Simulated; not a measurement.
## AlCo (Pm-3m): energy less the reference against volume, fitted and tested on a withheld row

System: AlCo (Pm-3m), 1 Al and 1 Co in the cell. From the study “AlCo (Pm-3m): zone-centre modes under pressure”.

Method: DFT LDA, scalar-relativistic, plane waves, PAW; PAW set soft_1. Settings shared by all rows: cutoff 420 eV. The runs are without spin polarisation, although Co often carries a moment. The PAW files were made for PBE; the program adapts parts of them to the functional of the run, but their partial waves stay those of PBE, an approximation that was not tested in this session. Only the zone centre was solved, so an instability at another wavevector cannot show here.

Each row is one cell with its response, relaxed at fixed volume as far as symmetry leaves anything free; energies are extrapolated to zero smearing, and E0 is that at rest; shape and atoms are relaxed in each cell where symmetry leaves them free; all runs use 16×16×16 k points and Methfessel-Paxton smearing of 0.2 eV.

Computed values, one withheld:

```csv
volume (Å³/atom),energy less the reference (meV/atom)
9.808,?
10.026,52.24
10.244,28.28
10.462,12.10
10.68,2.91
10.789,0.71
10.898,0.00
11.116,2.74
11.334,10.57
11.552,22.97
```

**Question.** What energy less the reference should the row at volume = 9.808 Å³/atom hold? Fit a suitable law to the other rows.

**Law.** Energy against volume follows the Birch–Murnaghan form, which is a polynomial in the Eulerian strain: third order, a cubic in t = (V/10.789)^(−2/3) − 1. In symbols, E = c0 + c1 t + c2 t² + c3 t³, with energy less the reference in meV/atom.

**Fit.** Least squares on 9 rows gives c0 = 0.71026, c1 = 213.99, c2 = 16133.4 and c3 = 2318.01.

| volume (Å³/atom) | t | computed | fit | computed − fit |
| --- | --- | --- | --- | --- |
| 10.026 | 0.050112 | 52.24 | 52.240 | 0.000 |
| 10.244 | 0.035161 | 28.28 | 28.280 | 0.000 |
| 10.462 | 0.02073 | 12.10 | 12.100 | 0.000 |
| 10.68 | 0.0067925 | 2.91 | 2.909 | 0.001 |
| 10.789 | 0 | 0.71 | 0.710 | 0.000 |
| 10.898 | -0.0066791 | 0.00 | 0.000 | 0.000 |
| 11.116 | -0.019709 | 2.74 | 2.742 | -0.002 |
| 11.334 | -0.032319 | 10.57 | 10.568 | 0.002 |
| 11.552 | -0.044532 | 22.97 | 22.971 | -0.001 |

The slope vanishes at t = -0.006641, so the minimum lies at V = 10.789 × (1 + t)^(−3/2) = 10.9 Å³/atom. There B = V d²E/dV² = (4/9)(1 + t)² (d²E/dt²) / V = 207 GPa.

**Prediction.** At volume = 9.808 Å³/atom, t = 0.065615, so the law predicts 84.867 meV/atom. The computed value is 84.85 meV/atom, 0.017 below the prediction. The row lies beyond the fitted rows, so this is an extrapolation.

Wall times in the study that this comes from, which may hold more runs than are used here (LDA, AlCo, 2 atoms, cutoff 420 eV), all on 4 threads of Arm Neoverse N1, shared host:

| run | k-mesh | runs | wall time |
| --- | --- | --- | --- |
| cell relaxation | 14×14×14 | 1 | 5.7 s |
| cell relaxation | 16×16×16 | 1 | 5.1 s |
| DFPT phonons | 16×16×16 | 10 | 13 to 15 s each |
| SCF | 16×16×16 | 9 | 1.4 to 1.7 s each |

[Logs are printed without paths, hosts, clocks, repeated set-up lines and the standing remarks that a program may print on its own settings, such as how far it seeks lower states.]

[Hosts, paths, dates, database ids (printed as entryN), source tags and the programs' standing remarks are cut or masked in the printed files.]
